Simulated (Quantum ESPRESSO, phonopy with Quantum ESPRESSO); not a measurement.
# Grüneisen parameters and expansion of ZrO2 (Fm-3m), part 6 of 9

Wanted: mode Grüneisen parameters of ZrO2 and a free-energy fit over volumes.

Quantum ESPRESSO 7.5; DFT PBE+D3(BJ), scalar-relativistic, plane waves, GBRV ultrasoft pseudopotentials.

So far. Step 6 (Zone-centre response): The Born charges sum to zero within 0.0037 e; the rest is removed before use. Acoustic frequencies in this log differ from zero by the error of the sum rule, which ph.x does not impose. Step 7 (A displaced supercell): At this level the gap is 3.37 eV on the k-mesh of the self-consistent run, which can miss the band edges.

The database entry behind the starting cell differs from later determinations by our own check (about 0.5 % short), so it need not match the best structure at ambient conditions.

### Step 9. Phonons, V/V0 1

This step: DFT PBE+D3(BJ), scalar-relativistic, plane waves, GBRV ultrasoft pseudopotentials (phonopy with Quantum ESPRESSO 4.10.0 / 7.5).

Run time: 2.4 min. Hardware: 8 threads of Arm Neoverse V2, shared host; 16 min of CPU time.

This step gave:

```yaml
point_group: m-3m
highest_frequency: 677.1 cm⁻¹
lowest_frequency_on_the_path: -211.2 cm⁻¹
```

Phonopy, LO-TO term from ph.x's tensors. The phonon branches at the labelled points (cm⁻¹):

| point | branch 1 | branch 2 | branch 3 | branch 4 | branch 5 | branch 6 | branch 7 | branch 8 | branch 9 |
| --- | --- | --- | --- | --- | --- | --- | --- | --- | --- |
| Γ | 0 | 0 | 0 | 238 | 238 | 564 | 564 | 564 | 647 |
| halfway | 93 | 93 | 255 | 272 | 272 | 381 | 562 | 562 | 662 |
| X | -211 | 124 | 124 | 294 | 294 | 350 | 549 | 549 | 677 |
| halfway | -181 | 125 | 147 | 302 | 303 | 341 | 545 | 552 | 669 |
| U | -53 | 128 | 192 | 290 | 329 | 346 | 530 | 563 | 646 |
| jump to K | -53 | 128 | 192 | 290 | 329 | 346 | 530 | 563 | 646 |
| halfway | 123 | 124 | 214 | 260 | 394 | 475 | 482 | 577 | 614 |
| Γ | 0 | 0 | 0 | 238 | 238 | 564 | 564 | 564 | 647 |
| halfway | 104 | 104 | 181 | 325 | 325 | 527 | 527 | 532 | 614 |
| L | 115 | 115 | 253 | 392 | 392 | 497 | 497 | 503 | 577 |
| halfway | 123 | 195 | 245 | 290 | 302 | 439 | 485 | 593 | 599 |
| W | 126 | 161 | 174 | 251 | 251 | 456 | 456 | 616 | 619 |
| halfway | -148 | 125 | 168 | 266 | 316 | 359 | 526 | 570 | 660 |
| X | -211 | 124 | 124 | 294 | 294 | 350 | 549 | 549 | 677 |

The phonon branches as a text plot (rows in cm⁻¹):

```
    659 |******************          ****                   *****
    622 |                  ***  *****    ****          *****
    585 |                  ********          **********     **
    548 |******************        **********     ***         ***
    511 |  **              *     **         **********      **
    474 |    *              **  *                 **  ******
    437 |                     **                    ****** *
    400 |                   **  *               ****        *
    362 |     **   ****   **                 ***    *        ****
    325 |         *    ****      **         *        *       ***
    288 |     *************        **      *          *    ** ***
    251 |*******           ****************    ************  *
    214 |    *             ***  *            **        **  **
    177 |                **   ** **         *        **  **  *
    140 |  **        ************  **      *      *** ***********
    103 |     *******            ****    *************
     66 | ****                     ***  ***
     29 | *                          *  *                   *
     -8 |*                            **
    -45 |                 *
    -82 |
   -119 |                *
   -156 |          **   *                                    *
   -193 |            ***                                      ***
         Γ           X  U|K            Γ         L        W     X
```

The modes has structure finer than the step of the table below, so its rows give means over 25 cm⁻¹, whole bins alone (the curve runs from -216 to 707 cm⁻¹). Peaks (cm⁻¹: height): O 289.2: 0.0158, 562.0: 0.0287; Zr 120.8: 0.0464, 248.5: 0.0144.

Phonopy on the run's constants, 19x19x19 mesh, Gaussian sigma 6.6 cm⁻¹. Table of modes by wavenumber; means over each step; values in 1/cm⁻¹/cell:

| wavenumber (cm⁻¹) | O | Zr |
| --- | --- | --- |
| -200 | 3.0e-4 | 0 |
| -175 | 4.7e-4 | 0 |
| -150 | 7.4e-4 | 0 |
| -125 | 5.0e-4 | 0 |
| -100 | 5.6e-4 | 0 |
| -75 | 4.5e-4 | 0 |
| -50 | 5.8e-4 | 0 |
| -25 | 2.3e-4 | 6.0e-8 |
| 0 | 5.4e-6 | 1.4e-5 |
| 25 | 1.8e-4 | 1.4e-4 |
| 50 | 2.8e-4 | 6.9e-4 |
| 75 | 9.8e-4 | 0.00285 |
| 100 | 0.00128 | 0.0143 |
| 125 | 0.00176 | 0.0347 |
| 150 | 0.00183 | 0.00979 |
| 175 | 0.00239 | 0.00832 |
| 200 | 0.00341 | 0.00766 |
| 225 | 0.00532 | 0.00867 |
| 250 | 0.00976 | 0.0126 |
| 275 | 0.0144 | 0.00770 |
| 300 | 0.0138 | 0.00470 |
| 325 | 0.0105 | 0.00228 |
| 350 | 0.0106 | 0.00172 |
| 375 | 0.0112 | 3.8e-4 |
| 400 | 0.00956 | 2.3e-4 |
| 425 | 0.00898 | 2.3e-4 |
| 450 | 0.00748 | 1.6e-4 |
| 475 | 0.00916 | 6.5e-5 |
| 500 | 0.0135 | 3.7e-5 |
| 525 | 0.0136 | 5.1e-5 |
| 550 | 0.0210 | 8.8e-5 |
| 575 | 0.0226 | 2.0e-4 |
| 600 | 0.0166 | 5.8e-4 |
| 625 | 0.0133 | 9.7e-4 |
| 650 | 0.00957 | 7.2e-4 |
| 675 | 0.00302 | 9.4e-5 |

No LO-TO term. Modes at Γ, with each element's share of the kinetic energy:

| mode | frequency (cm⁻¹) | symmetry | Zr % | O % |
| --- | --- | --- | --- | --- |
| 1 | 0.0 | T1u | 74 | 26 |
| 2 | 0.0 | T1u | 74 | 26 |
| 3 | 0.0 | T1u | 74 | 26 |
| 4 | 238.0 | T1u | 26 | 74 |
| 5 | 238.0 | T1u | 26 | 74 |
| 6 | 238.0 | T1u | 26 | 74 |
| 7 | 563.6 | T2g | 0 | 100 |
| 8 | 563.6 | T2g | 0 | 100 |
| 9 | 563.6 | T2g | 0 | 100 |

Displacements in mode 5 (238.0 cm⁻¹), the largest set to 1:
```
Zr1 -0.35 -0.08  0.00
O2   1.00  0.24  0.00
O3   1.00  0.24  0.00
```

Displacements in mode 9 (563.6 cm⁻¹), the largest set to 1:
```
Zr1  0.00  0.00  0.00
O2   1.00  0.09  0.01
O3  -1.00 -0.09 -0.01
```

The lowest frequency on the path is -211 cm⁻¹, so the cell is unstable here and gives no valid free energy.

The time given is that of the 2 pw.x runs on displaced cells behind this step.

### Step 10. Ground state at this cell, V/V0 1.015

A tight ground state at this cell gives the energy of this member; its pressure is the stress at this cutoff, which can carry an offset from the finite basis.

This step: DFT PBE+D3(BJ), scalar-relativistic, plane waves, GBRV ultrasoft pseudopotentials (Quantum ESPRESSO 7.5).

System of this step: ZrO2. It takes space group Fm-3m (No. 225, cubic). Conventional cell: a = 5.113 Å, b = 5.113 Å, c = 5.113 Å, α = 90.00°, β = 90.00°, γ = 90.00°. Zr has 8 O at 2.21 Å nearest. Nearest to O lie 4 Zr at 2.21 Å. Farther neighbours and most contacts between anions are not listed.

The input, scf.in:

```
&CONTROL
  calculation = 'scf'
  prefix      = 'x'
  outdir      = './tmp'
  pseudo_dir  = './pseudo'
  tprnfor     = .true.
  tstress     = .true.
/
&SYSTEM
  ibrav           = 0
  nat             = 3
  ntyp            = 2
  ecutwfc         = 45.0
  ecutrho         = 270.0
  occupations     = 'fixed'
  nbnd            = 14
  vdw_corr        = 'grimme-d3'
  dftd3_version   = 4
  dftd3_threebody = .false.
/
&ELECTRONS
  conv_thr         = 1.0d-12
  mixing_beta      = 0.7
  electron_maxstep = 100
/
ATOMIC_SPECIES
 Zr     91.2240  Zr.upf
 O      15.9990  O.upf
CELL_PARAMETERS angstrom
     0.000000000    2.556700552    2.556700552
     2.556700552    0.000000000    2.556700552
     2.556700552    2.556700552    0.000000000
ATOMIC_POSITIONS crystal
 Zr     0.000000000   0.000000000   0.000000000
 O      0.250000000   0.250000000   0.250000000
 O      0.750000000   0.750000000   0.750000000
K_POINTS automatic
 8 8 8 0 0 0
```

The run is started by

```console
> OMP_NUM_THREADS=1 mpirun -n 8 pw.x -nk 8 -in scf.in > scf.out
```

Log:

```text
[banner, memory and clock lines left out]
Program PWSCF v.7.5

     Message from routine setup:
     using ibrav=0 with symmetry is DISCOURAGED, use correct ibrav instead

     G-vector sticks info

     bravais-lattice index     =            0
     lattice parameter (alat)  =       6.8327  a.u.
     unit-cell volume          =     225.5621 (a.u.)^3
     number of atoms/cell      =            3
     number of atomic types    =            2
     number of electrons       =        24.00
[...]
atom    3 type  2   force =    -0.00000000    0.00000000   -0.00000000

     Total force =     0.000000     Total SCF correction =     0.000000

     Computing stress (Cartesian axis) and pressure

     negative rho (up, down):  6.590E-02 0.000E+00
          total   stress  (Ry/bohr**3)                   (kbar)     P=      -35.44
[...]
-0.00000000  -0.00024090  -0.00000000           -0.00      -35.44       -0.00
  -0.00000000  -0.00000000  -0.00024090           -0.00       -0.00      -35.44

     XML data file, charge density, pseudopotentials, collected wavefunctions
[key lines of the parts left out:]
!    total energy              =    -164.26036632 Ry
convergence has been achieved in  15 iterations
```

Wall time 3.1 s (8 MPI ranks).

At this level the gap is 3.33 eV on the k-mesh of the self-consistent run, which can miss the band edges.

### Step 11. Ph1.015 field d3hess

The input, d3hess.in:

```
&INPUT
  prefix = 'x'
  outdir = './tmp'
  step   = 0.001
/
```

The run is started by

```console
> d3hess.x -in d3hess.in > d3hess.out
```

Log:

```text
[banner, memory and clock lines left out]
Program d3hess v.7.5

     ./tmp/x.save/

     IMPORTANT: XC functional enforced from input :
     Exchange-correlation= PBE
                           (   1   4   3   4   0   0   0)
     Any further DFT definition will be discarded
     Please, verify this is what you really want

     G-vector sticks info

     Check: negative core charge=   -0.000003

     negative rho (up, down):  6.590E-02 0.000E+00

     Differentiation step:           0.001000000000
     DFT-D3 version:    4
     DFT-D3 threebody: F
[...]
|H(unit cell)| =   1.3678839492608070E-007
     Displacement step:    3   3  -1

 |G(force)| =   1.2975840784349853E-002  supercell gradient
 |G(force)| =   6.4660465930397378E-008  supercell gradient for atoms in the unit cell
 |G(force)| =   6.4660465930397378E-008  unit cell gradient
     Displacement step:    3   3   1

 |G(force)| =   1.2975696948747414E-002  supercell gradient
 |G(force)| =   7.9606191500007476E-008  supercell gradient for atoms in the unit cell
 |G(force)| =   7.9606191500007476E-008  unit cell gradient
 |H(unit cell)| =   1.3678839493136603E-007

     Writing Hessian on file: ./tmp/x.hess

Note: The following floating-point exceptions are signalling: IEEE_UNDERFLOW_FLAG
```

The job ended after 2.9 s (1 thread).

### Step 12. Born charges and dielectric tensor

In a polar crystal the Born charges and ε∞ give the long-range dipole term that a finite supercell misses. They are those of this k-mesh and were not tested on a denser one; where the gap is small they converge slowly, and the LO modes with them.

The input, ph.in:

```
phonons
&INPUTPH
  prefix = 'x'
  outdir = './tmp'
  fildyn = 'x.dyn'
  tr2_ph = 1.0d-18
  epsil  = .true.
/
0.000000000 0.000000000 0.000000000
```

scf.in is that of step 10.

The run is started by

```console
> OMP_NUM_THREADS=1 mpirun -n 8 ph.x -nk 8 -in ph.in > ph.out
```

Log:

```text
[banner, memory and clock lines left out]
Program PHONON v.7.5

     ./tmp/x.save/

     IMPORTANT: XC functional enforced from input :
     Exchange-correlation= PBE
                           (   1   4   3   4   0   0   0)
     Any further DFT definition will be discarded
     Please, verify this is what you really want

     G-vector sticks info

     Check: negative core charge=   -0.000003

     negative rho (up, down):  6.590E-02 0.000E+00
     Reading collected, re-writing distributed wavefunctions in ./tmp/

     Number and degeneracy of irreps per q-point
[...]
freq (    1) =      -0.071066 [THz] =      -2.370519 [cm-1]
     freq (    2) =      -0.071066 [THz] =      -2.370519 [cm-1]
     freq (    3) =      -0.071066 [THz] =      -2.370519 [cm-1]
[...]
freq (    8) =      16.526424 [THz] =     551.262176 [cm-1]
     freq (    9) =      16.526424 [THz] =     551.262176 [cm-1]
 **************************************************************************

     Mode symmetry, O_h (m-3m)  point group:

     freq (   1-   3) =         -2.4  [cm-1]   --> T_1u G_15  G_4- I
     freq (   4-   6) =        220.5  [cm-1]   --> T_1u G_15  G_4- I
     freq (   7-   9) =        551.3  [cm-1]   --> T_2g G_25' G_5+ R
```

It took 51 s on 8 MPI ranks.

The Born charges sum to zero within 0.0037 e; the rest is removed before use. Acoustic frequencies in this log differ from zero by the error of the sum rule, which ph.x does not impose.

### Step 13. Forces on a displaced cell

One atom (for the harmonic constants) or a pair of atoms (for the cubic ones) is moved by a few hundredths of an ångström; the forces on all atoms give a column of force constants. The threshold is tight because the forces are small.

System of this step: ZrO2. It takes space group Imm2 (No. 44, orthorhombic). The conventional cell has a = 7.231 Å, b = 10.227 Å, c = 7.231 Å, α = 90.00°, β = 90.00°, γ = 90.00°. Nearest to Zr lie 8 O at 2.20 to 2.23 Å. Nearest to Zr lie 8 O at 2.21 Å. Zr has 8 O at 2.21 Å nearest. Nearest to O lie 4 Zr at 2.20 to 2.21 Å. Farther neighbours and most contacts between anions are not listed.

The input, disp-00001.in:

```
&CONTROL
  calculation = 'scf'
  prefix      = 'x'
  outdir      = './tmp'
  pseudo_dir  = './pseudo'
  tprnfor     = .true.
  disk_io     = 'none'
/
&SYSTEM
  ibrav           = 0
  nat             = 24
  ntyp            = 2
  ecutwfc         = 45.0
  ecutrho         = 270.0
  occupations     = 'fixed'
  nbnd            = 98
  vdw_corr        = 'grimme-d3'
  dftd3_version   = 4
  dftd3_threebody = .false.
/
&ELECTRONS
  conv_thr         = 1.0d-11
  mixing_beta      = 0.7
  electron_maxstep = 100
/
ATOMIC_SPECIES
 Zr     91.2240  Zr.upf
 O      15.9990  O.upf
CELL_PARAMETERS angstrom
     0.000000000    5.113401103    5.113401103
     5.113401103    0.000000000    5.113401103
     5.113401103    5.113401103    0.000000000
ATOMIC_POSITIONS crystal
 Zr     0.002765700   0.000000000   0.000000000
 Zr     0.500000000   0.000000000   0.000000000
 Zr     0.000000000   0.500000000   0.000000000
 Zr     0.500000000   0.500000000   0.000000000
 Zr     0.000000000   0.000000000   0.500000000
 Zr     0.500000000   0.000000000   0.500000000
 Zr     0.000000000   0.500000000   0.500000000
 Zr     0.500000000   0.500000000   0.500000000
 O      0.125000000   0.125000000   0.125000000
 O      0.625000000   0.125000000   0.125000000
 O      0.125000000   0.625000000   0.125000000
 O      0.625000000   0.625000000   0.125000000
 O      0.125000000   0.125000000   0.625000000
 O      0.625000000   0.125000000   0.625000000
 O      0.125000000   0.625000000   0.625000000
 O      0.625000000   0.625000000   0.625000000
 O      0.375000000   0.375000000   0.375000000
 O      0.875000000   0.375000000   0.375000000
 O      0.375000000   0.875000000   0.375000000
 O      0.875000000   0.875000000   0.375000000
 O      0.375000000   0.375000000   0.875000000
 O      0.875000000   0.375000000   0.875000000
 O      0.375000000   0.875000000   0.875000000
 O      0.875000000   0.875000000   0.875000000
K_POINTS automatic
 3 3 3 0 0 0
```

The run is started by

```console
> OMP_NUM_THREADS=1 mpirun -n 4 pw.x -nk 4 -in disp-00001.in > disp-00001.out
```

Log:

```text
[banner, memory and clock lines left out]
Program PWSCF v.7.5

     Message from routine setup:
     using ibrav=0 with symmetry is DISCOURAGED, use correct ibrav instead

     G-vector sticks info

     bravais-lattice index     =            0
     lattice parameter (alat)  =      13.6654  a.u.
     unit-cell volume          =    1804.4971 (a.u.)^3
     number of atoms/cell      =           24
     number of atomic types    =            2
     number of electrons       =       192.00
[...]
atom    1 type  1   force =    -0.00000000   -0.00707295   -0.00707295
     atom    2 type  1   force =     0.00000000    0.00478551    0.00478551
     atom    3 type  1   force =     0.00234410   -0.00242244    0.00244087
[...]
atom   23 type  2   force =     0.00051180    0.00031114    0.00031114
     atom   24 type  2   force =    -0.00064999    0.00014591    0.00014591

     Total force =     0.015020     Total SCF correction =     0.000008
     Message from routine punch:
     Nothing written, as per user request (disk_io='none')
[key lines of the parts left out:]
!    total energy              =   -1314.08271155 Ry
convergence has been achieved in  17 iterations
```

Run time: 1.8 min. Hardware: 4 MPI ranks; 7.1 min of CPU time.

### Step 14. Phonons, V/V0 1.015

This step: DFT PBE+D3(BJ), scalar-relativistic, plane waves, GBRV ultrasoft pseudopotentials (phonopy with Quantum ESPRESSO 4.10.0 / 7.5).

The job ended after 2.8 min (8 threads; 18 min of CPU time).

Phonopy, LO-TO term from ph.x's tensors. The phonon branches at the labelled points (cm⁻¹):

| point | branch 1 | branch 2 | branch 3 | branch 4 | branch 5 | branch 6 | branch 7 | branch 8 | branch 9 |
| --- | --- | --- | --- | --- | --- | --- | --- | --- | --- |
| Γ | 0 | 0 | 0 | 221 | 221 | 551 | 551 | 551 | 635 |
| halfway | 86 | 86 | 251 | 258 | 258 | 369 | 550 | 550 | 651 |
| X | -220 | 114 | 114 | 281 | 281 | 344 | 537 | 537 | 665 |
| halfway | -192 | 116 | 138 | 289 | 290 | 335 | 533 | 541 | 657 |
| U | -88 | 119 | 183 | 280 | 317 | 338 | 519 | 552 | 635 |
| jump to K | -88 | 119 | 183 | 280 | 317 | 338 | 519 | 552 | 635 |
| halfway | 117 | 118 | 207 | 246 | 382 | 463 | 470 | 565 | 604 |
| Γ | 0 | 0 | 0 | 221 | 221 | 551 | 551 | 551 | 635 |
| halfway | 99 | 99 | 174 | 312 | 312 | 515 | 515 | 521 | 603 |
| L | 108 | 108 | 241 | 380 | 380 | 486 | 486 | 495 | 566 |
| halfway | 114 | 188 | 233 | 277 | 291 | 428 | 473 | 582 | 588 |
| W | 116 | 142 | 157 | 244 | 244 | 445 | 445 | 604 | 607 |
| halfway | -162 | 115 | 161 | 253 | 307 | 350 | 514 | 558 | 648 |
| X | -220 | 114 | 114 | 281 | 281 | 344 | 537 | 537 | 665 |

The phonon branches as a text plot (rows in cm⁻¹):

```
    647 |******************          ****                   *****
    610 |                  ***  *****    ****          *****
    573 |                  ********          **********     **
    536 |******************        **********     ***         ***
    499 |  **              *     **         **********      **
    462 |    *              **  *                 **  ******
    425 |                     **                    ****** *
    388 |                   **  *               ****        *
    352 |     **   *****  **                 ***    *        ****
    315 |         *     ***      **         *        *       **
    278 |       ***********        **      *          *    ** ***
    241 | ******           ***********  ***    ************* *
    204 |*   *             ***  *     **     **       ***  **
    167 |               ***   ** **         *        *  ***  *
    130 |  **        ************  **      *      ***************
     93 |     *******            ****    ************      *
     56 | ****                     ***  ***
     20 | *                          *
    -17 |*                            **
    -54 |                                                   *
    -91 |                 *
   -128 |                *
   -165 |               *                                    *
   -202 |          *****                                      ***
         Γ           X  U|K            Γ         L        W     X
```

The lowest frequency on the path is -220 cm⁻¹, so the cell is unstable here and gives no valid free energy. The highest zone-centre mode (no LO–TO term) moved by -2.2 % for a volume change of +1.5 %.

The time given is that of the 2 pw.x runs on displaced cells behind this step.

### Step 15. Ground state at this cell, V/V0 0.985

A tight ground state at this cell gives the energy of this member; its pressure is the stress at this cutoff, which can carry an offset from the finite basis.

This step: DFT PBE+D3(BJ), scalar-relativistic, plane waves, GBRV ultrasoft pseudopotentials (Quantum ESPRESSO 7.5).

System of this step: ZrO2. Symmetry: Fm-3m, No. 225, cubic system. Conventional cell: a = 5.063 Å, b = 5.063 Å, c = 5.063 Å, α = 90.00°, β = 90.00°, γ = 90.00°. Nearest to Zr lie 8 O at 2.19 Å. Nearest to O lie 4 Zr at 2.19 Å. Farther neighbours and most contacts between anions are not listed.

Edit scf.in of step 12 so:

```diff
@@ -29,5 +29,5 @@
 CELL_PARAMETERS angstrom
-     0.000000000    2.556700552    2.556700552
-     2.556700552    0.000000000    2.556700552
-     2.556700552    2.556700552    0.000000000
+     0.000000000    2.531259057    2.531259057
+     2.531259057    0.000000000    2.531259057
+     2.531259057    2.531259057    0.000000000
 ATOMIC_POSITIONS crystal
```

The run is started by

```console
> OMP_NUM_THREADS=1 mpirun -n 8 pw.x -nk 8 -in scf.in > scf.out
```

Log:

```text
[banner, memory and clock lines left out]
Program PWSCF v.7.5

     Message from routine setup:
     using ibrav=0 with symmetry is DISCOURAGED, use correct ibrav instead

     G-vector sticks info

     bravais-lattice index     =            0
     lattice parameter (alat)  =       6.7647  a.u.
     unit-cell volume          =     218.8953 (a.u.)^3
     number of atoms/cell      =            3
     number of atomic types    =            2
     number of electrons       =        24.00
[...]
atom    3 type  2   force =    -0.00000000   -0.00000000    0.00000000

     Total force =     0.000000     Total SCF correction =     0.000000

     Computing stress (Cartesian axis) and pressure

     negative rho (up, down):  6.567E-02 0.000E+00
          total   stress  (Ry/bohr**3)                   (kbar)     P=       38.10
[...]
0.00000000   0.00025902   0.00000000            0.00       38.10        0.00
   0.00000000   0.00000000   0.00025902            0.00        0.00       38.10

     XML data file, charge density, pseudopotentials, collected wavefunctions
[key lines of the parts left out:]
!    total energy              =    -164.26028887 Ry
convergence has been achieved in  15 iterations
```

Elapsed: 3 s, on 8 MPI ranks.

The run ends at a pressure of 3.81 GPa.

(Part 6 of 9 ends here.)

[Logs are printed without paths, hosts, clocks, repeated set-up lines and the standing remarks that a program may print on its own settings, such as how far it seeks lower states.]

[Hosts, paths, dates, database ids (printed as entryN), source tags and the programs' standing remarks are cut or masked in the printed files.]

[A step with changed settings may run another functional than the one named; its input shows which.]

[Of the runs on displaced cells, only some may be shown.]
